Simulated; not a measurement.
# Lattice dynamics of SmSb (Fm-3m), part 2 of 2

Aim: the vibrations of SmSb (Fm-3m), their spectra, and whether the structure is stable.

DFT LDA, scalar-relativistic, plane waves, PAW.

So far. Step 5 (The orders compared): The start carried on is the antiferromagnetic, q = (0.5, 0.5, 0.5) one. Step 7 (Tight relaxation): The forces vanish by symmetry and the pressure is -0.003 GPa, within the tolerances set. The cell now holds 30.29 Å³/atom.

In doubt: a part-filled 4f shell, where there is one, can sit in one of many states, so energies may not be the lowest and differences between runs may mislead; derivatives with an open 4f shell can jump between states, which bears on forces and vibrations.

## (8) Modes at Γ

The zone centre comes first: it holds the modes that light can see, as far as symmetry allows. No field response is asked, since the mesh shows no gap.

Input file input.yaml:

```yaml
crystal:
  lattice:
    - [3.1185147668, 0.0, -3.1185147668]
    - [3.1185147668, -3.1185147668, 0.0]
    - [-3.1135829802, -3.1135829802, -6.232097747]
  atoms:
    - { symbol: Sm, position: [0.5, 0.25, 0.75], spin: -6.06 }
    - { symbol: Sm, position: [0.5, 0.75, 0.25], spin: 6.06 }
    - { symbol: Sb, position: [0.0, 0.5, 0.5] }
    - { symbol: Sb, position: [0.0, 0.0, 0.0] }
kpoints:
  mp_grid: { grid: [12, 12, 12] }
hamiltonian:
  xc: lda
scf:
  occupations: { method: gaussian, width: 0.15 }
output:
  eigenvalues: true
  populations: true
magnetization:
  spin_polarized: true
phonons:
  method: dfpt
```

Launch:

```console
$ dft run input.yaml --threads 8 --pin off --max-ram 14336MiB --backend cpu --events-out ev --progress --plain --runs-dir out
```

Numbers of over 12 decimals in the logs are rounded to 6 here.

Log:

```text
[...]
Crystal: 4 atoms, lattice volume = 121.168 Å³
Basis set: ecut = 420 eV, 2413 PW (Γ), exchange–correlation on 108×108×108 points (8 copies of the dense FFT grid, shifted against one another)
Bands: 45, of which v1, the nominal top of the filled ones, is band 31 counted from 1 (30 counted from 0)
Symmetry: 12 space group operations
[...]
k-points: 189 of 1728
[...]
Starting moments: Σ|m| = 12.12 μB on 2 of 4 sites
[...]
SCF 1 converged in 12 iterations: F = -28772.445716 eV  dr2 = 5.80e-8
[...]
a single point of the input's cell can leave the moments in the input for a lower state (scf.lower_state_search): this run first made a single point of its cell. This run's own SCFs start from the density of the state that the single point found, with the moments in the input. The single point stayed on the moments in the input.
k-points: 476 of 1728 (irreducible under 2 space group operations, time reversal used)
[...]
Stability of the state it starts from, as read at its close in the collinear treatment: not read negative (Ritz values of 1 − χ₀K, real part plus size of imaginary part, from 0.54 to 0.84, by its mixing steps under the symmetry group of the SCF that read it); its run was given moments
[...]
SCF iter  11: F=-28772.445716 eV  HF=-28772.445716 eV  |F-HF|=7.28e-12  |Δ(HF+E_count)|=  1.09e-11  Δρ=2.33e-8 (↑2.33e-8 ↓2.33e-8)  dr2=1.48e-12  dr2_m=2.97e-13  M=0.000 μB ∫|m|=11.514 μB  ethr=1.00e-12  ⟨swp⟩=3.0  Hψ=64402  notcnv=0
SCF 2 converged in 11 iterations: F = -28772.445716 eV  dr2 = 1.48e-12
DFPT response loops at Γ: preconditioner auto → Kerker (q_TF=auto, 2.440 Å⁻¹) (partly filled bands, converged f_vac=0.000); β = 1.00, the filter's whole step (`scf.mixing.beta` (0.30) is not read by the response loops under this deck's `scf.mixing.preconditioner`; to damp them name `kerker` or `kerker_dos`, under which they read `scf.mixing.beta`, and type it under 1.00, their step now; both keys bind the ground state too); Broyden in place of MSR1
SCF converged after 11 iterations
Magnetization: 0.0000 μB (31.0000 up, 31.0000 down)
Absolute magnetization: 11.5185 μB (∫|ρ↑−ρ↓|, with the PAW one-centre terms)
[...]
Per-site moments (μB) at R_I (Å): [(-5.511346, 1.285879), (5.511346, 1.285879), (-1.4519772957586415e-15, 1.285879), (1.4824084489439857e-15, 1.285879)]
Free energy (F): -28772.445716 eV
[...]
Internal energy: -28772.157321 eV  (E = F + TS)
E sigma→0 (E₀):  -28772.301519 eV
Entropy (-TS):   -0.288395 eV (-72.099 meV/atom)
Fermi energy:    10.346019 eV
[...]
--- Band table (eV; the first three rows and the last of 952) ---
  k-point 0 ↑: bands = [... 27 lower, 10.2033, 10.2033, 10.2439, 11.6624, 11.6952, 11.6952, 12.3752, 12.3752, ... 10 higher]
  k-point 1 ↑: bands = [... 27 lower, 10.2029, 10.2029, 10.2439, 11.4848, 11.5844, 11.5844, 12.4169, 12.4169, ... 10 higher]
  k-point 2 ↑: bands = [... 27 lower, 10.2018, 10.2018, 10.2439, 11.1209, 11.3414, 11.3414, 12.5043, 12.5043, ... 10 higher]
  k-point 475 ↓: bands = [... 27 lower, 10.1757, 10.1995, 10.2114, 10.2572, 10.6527, 10.8032, 10.8336, 13.4886, ... 10 higher]
--- Phonons (Γ-DFPT): 3 representative perturbations + reference, on 476 of 1728 k-points (Σ response iterations 10) ---
  k mesh reduced under 2 symmetry operations, with k and −k counted as one. Each operation leaves every solved perturbation unchanged. A smaller set is not used because it would not reduce the number of displacements times k-points to solve
  ASR residual: 7.875e-6 → 0.000e0 eV/Å²; symmetrization residual: 7.561e-6 eV/Å²
  ASR residual per site (eV/Å²): 2.91e-6 7.87e-6 7.61e-6 7.61e-6
  Γ frequencies (cm⁻¹): 0.00 0.00 0.00 101.02 101.02 104.57 104.57 107.46 120.80 137.81 140.02 140.02
  non-analytic LO–TO correction: not included (Born effective charges unavailable; polar crystals: no LO–TO splitting at Γ)
--- Löwdin populations: 4 sites ---
  site symbol       q [e]    m [muB]
     0     Sm     16.1269    -5.7371
     1     Sm     16.1269     5.7371
     2     Sb     14.8422     0.0000
     3     Sb     14.8422     0.0000
  spilling = 0.000998 (of n_electrons = 62.000000)
```

It took 4.8 min on 8 threads of Arm Neoverse V2, shared host; peak memory 9.3 GiB.

Numbers from this step:

- site moments: -5.511, 5.511, -1.45e-15, 1.48e-15 μB
- sum-rule residual before enforcement: 7.87e-6 eV/Å²
- highest optical mode at the zone centre (no LO-TO term): 140.0 cm⁻¹
- lowest optical zone-centre mode: 101.0 cm⁻¹

Patterns of degenerate modes are one choice out of their space. Modes at Γ, with each element's share of the kinetic energy:

```tsv
mode	frequency (cm⁻¹)	Sm %	Sb %
1	0.0	55	45
2	0.0	55	45
3	0.0	55	45
4	101.0	100	0
5	101.0	100	0
6	104.6	0	100
7	104.6	0	100
8	107.5	0	100
9	120.8	100	0
10	137.8	45	55
11	140.0	45	55
12	140.0	45	55
```

Displacements in mode 4 (101.0 cm⁻¹), the largest set to 1:
```
Sm1  1.00 -0.50 -0.50
Sm2 -1.00  0.50  0.50
Sb3  0.00  0.00  0.00
Sb4  0.00  0.00  0.00
```

Displacements in mode 11 (140.0 cm⁻¹), the largest set to 1:
```
Sm1 -0.81  0.35  0.46
Sm2 -0.81  0.35  0.46
Sb3  1.00 -0.44 -0.56
Sb4  1.00 -0.44 -0.56
```

Before it was imposed, the acoustic sum rule was missed by 7.9e-6 eV/Å². Small misses are needed for a sound result but don't prove that mesh and cutoff are converged. The lowest optical mode is real, 101 cm⁻¹.

## (9) The dispersion

Stability and thermal properties need the whole zone. Linear response on a 2×2×2 q mesh gives force constants as far as a supercell of that size would.

input.yaml, as its differences from that of step 8:

```diff
@@ -23 +23,9 @@
   method: dfpt
+  qmesh: [2, 2, 2]
+  temperatures: { t_max: 1000, t_step: 50 }
+  qpath:
+    path:
+      - [[0.0, 0.0, 0.0], [0.0, 0.0, -1.0], [0.49960393, 0.24980197, -0.75019803]]
+      - [[0.75019803, 0.50039607, 0.0], [0.5, 0.0, 0.0], [0.0, 0.0, 0.0], [0.75019803, 0.37509902, 0.37509902]]
+      - [[0.62490098, 0.37509902, -0.37509902], [0.5, 0.5, -0.5], [0.0, 0.0, 0.0]]
+    npoints: 10
```

Log:

```text
Warning: where an SCF of this run starts from atoms to list the orders of its open shells, Sm (site 0, from 0) starts with -5.22 μB on its 4f shell and -0.78 μB on its 5d shell, in the place of the -6.06 μB that the deck gives it: its open shells can hold no more by Hund's first rule. To start from spheres of the given moment, type scf.initial_density.shell_occupations: []
Warning: where an SCF of this run starts from atoms to list the orders of its open shells, Sm (site 1, from 0) starts with 5.22 μB on its 4f shell and 0.78 μB on its 5d shell, in the place of the 6.06 μB that the deck gives it: its open shells can hold no more by Hund's first rule. To start from spheres of the given moment, type scf.initial_density.shell_occupations: []
Warning: phonons: the dynamical matrix that this run interpolates holds no multipole term above the dipole-dipole one, and a site of this crystal is no centre of inversion, so its interpolated transverse optical and acoustic branches and sound speeds can stay off near Gamma, and the density of states and the thermodynamics with them. What a run solves at a wave vector of phonons.qpoints, Gamma apart, where the deck admits one, is free of this, and under fd what a larger phonons.supercell samples
Sm: projections on atomic orbitals take those of the free atom [Kr 4d10] 4f6 5s2 5p6 5d0 6s2, of charge +0.00 (hamiltonian.pseudopotentials.projection_atoms); the dataset's partial waves leave at most 1.0e-3 of an orbital's norm unspanned inside its sphere
Engine: dft, aarch64-unknown-linux-gnu
Pseudopotentials: kind: paw
Pseudopotential: Sm, paw, valence charge 16, recommended cutoff 420 eV (normal), Sm.paw
Pseudopotential: Sb, paw, valence charge 15, recommended cutoff 420 eV (normal), Sb.paw
Functional definition: SPW92
  exchange = slater_x
  correlation = pw_c
Crystal: 4 atoms, lattice volume = 121.168 Å³
Basis set: ecut = 420 eV, 2413 PW (Γ), exchange–correlation on 108×108×108 points (8 copies of the dense FFT grid, shifted against one another)
Bands: 45, of which v1, the nominal top of the filled ones, is band 31 counted from 1 (30 counted from 0)
Symmetry: 12 space group operations
Space group: R-3m (ITA 166), of the structure as read, at distance tolerance 4.9e-5 Å
Magnetic group: BNS 166.102 (UNI 1332), of the structure as read, at distance tolerance 4.9e-5 Å
k-points: 189 of 1728
Non-local potential: Sm, projectors of the file, l = 0: 3, l = 1: 2, l = 2: 2, l = 3: 3
Non-local potential: Sb, projectors of the file, l = 0: 2, l = 1: 2, l = 2: 2, l = 3: 2
PAW form: soft (Blöchl's): semilocal exchange-correlation on the pseudo side does not see the compensation charge
PAW frozen core: Sm, regenerated for the run's functional, and the local potential with it (the file was generated under x = pbe(κ = 0.804, μ = 0.219515), c = pbe(β = 0.066725))
[...]
Starting moments: Σ|m| = 12.12 μB on 2 of 4 sites; this step starts from the density that it was given
[...]
eigensolver tolerance schedule: the retry pair's looser diagonalisation over-reported the residual by 37062.56 of it (diagonalisation noise at an unbounded share of the residual, at the tolerance the schedule requests for it); recorded, not acted on — ethr = c·dr2/N_el stays at c = 1.0e-1
[...]
spin=Collinear: Kerker preconditioning applied to the charge; magnetization (m = ρ↑ − ρ↓) channel mixes plain (no charge-response kernel on spin).
[...]
SCF 2 converged in 8 iterations: F = -28772.445716 eV  dr2 = 1.41e-13
the translation (0, 0.5, 0.5) carries every atom to within crystal.symmetry.tolerance of an atom of its element with the starting moment reversed, but both spin channels are solved: the run starts from a saved state that isn't shown to keep it, or this solve from the single point that its walk made first
[...]
eigensolver tolerance schedule: the retry pair's looser diagonalisation over-reported the residual by 68600.87 of it (diagonalisation noise at an unbounded share of the residual, at the tolerance the schedule requests for it); recorded, not acted on — ethr = c·dr2/N_el stays at c = 1.0e-1
spin=Collinear: Kerker preconditioning applied to the charge; magnetization (m = ρ↑ − ρ↓) channel mixes plain (no charge-response kernel on spin).
[...]
SCF 3 converged in 9 iterations: F = -28772.445716 eV  dr2 = 9.74e-12
phonons: the bands overlap, so this run is a metal and interpolates without the dipole-dipole term. If the crystal is really an insulator or semiconductor, its LO-TO splitting is missing
NSCF: frozen V_eff on 189 k-points
NSCF: frozen V_eff on 476 k-points
DFPT response loops at q = (0, 0, 0) (fractional): preconditioner auto → Kerker (q_TF=auto, 2.440 Å⁻¹) (partly filled bands, converged f_vac=0.000); β = 1.00, the filter's whole step (`scf.mixing.beta` (0.30) is not read by the response loops under this deck's `scf.mixing.preconditioner`; to damp them name `kerker` or `kerker_dos`, under which they read `scf.mixing.beta`, and type it under 1.00, their step now; both keys bind the ground state too); Broyden in place of MSR1
NSCF: frozen V_eff on 952 k-points
DFPT response loops at q = (0, 0, -0.5) (fractional): mixed as the last ones told, above
phonons.qmesh, q = [0.0000, 0.0000, -0.5000]: its response loops start from zero, take more passes and end by a threshold: the memory limit or budget leaves too little room for the subspace of the ground state's own states beside the solves, or none could be made (phonons.method)
NSCF: frozen V_eff on 1736 k-points
DFPT response loops at q = (0, -0.5, 0) (fractional): mixed as the last ones told, above
phonons.qmesh, q = [0.0000, -0.5000, 0.0000]: its response loops start from zero, take more passes and end by a threshold: the memory limit or budget leaves too little room for the subspace of the ground state's own states beside the solves, or none could be made (phonons.method)
NSCF: frozen V_eff on 1736 k-points
DFPT response loops at q = (0, -0.5, -0.5) (fractional): mixed as the last ones told, above
phonons.qmesh, q = [0.0000, -0.5000, -0.5000]: its response loops start from zero, take more passes and end by a threshold: the memory limit or budget leaves too little room for the subspace of the ground state's own states beside the solves, or none could be made (phonons.method)
```

The job ended after 88 min (8 threads; peak memory 13 GiB).

The run was cut off at the time limit after its SCF cycle had converged; no result of it is taken.

The program's message: “Warning: rende”

## (10) What came out

```json
{
  "space group after relaxation (within 0.01 Å)": "Fm-3m",
  "volume per atom": "30.3 Å³",
  "electronic character": "no gap on this mesh",
  "highest optical mode at the zone centre (no LO-TO term)": "140 cm⁻¹",
  "lowest optical zone-centre mode": "101 cm⁻¹",
  "imaginary modes at Γ (the only wavevector solved)": "none",
  "net magnetic moment of the cell as run": "0 μB"
}
```

**Reading.** No mode at the zone centre of the cell as run is imaginary. The optical modes at Γ span 101 to 140 cm⁻¹. The dispersion run was stopped at a limit of time or memory. The magnetic order is imposed (antiferromagnetic, q = (0.5, 0.5, 0.5), in the reciprocal basis of the primitive cell) and the runs use its cell of 4 atoms, a multiple of the chemical cell, so that Γ here also holds zone-boundary modes of the chemical cell; it can lower the symmetry of the database entry. The magnetic state is the one that the run reached from its starting moments; a lower one was not ruled out. With no gap, or one that is small against the smearing, the frequencies hang on the k mesh and the smearing, most of all near Kohn anomalies. The 4f shell is treated without a U, so valence and screening may be off. Spin-orbit coupling is left out, which can matter for the heavy elements here. These are harmonic frequencies at zero temperature: anharmonic shifts, linewidths and thermal expansion are left out.

[Logs are printed without paths, hosts, clocks, repeated set-up lines and the standing remarks that a program may print on its own settings, such as how far it seeks lower states.]

[Hosts, paths, dates, database ids (printed as entryN), source tags and the programs' standing remarks are cut or masked in the printed files.]
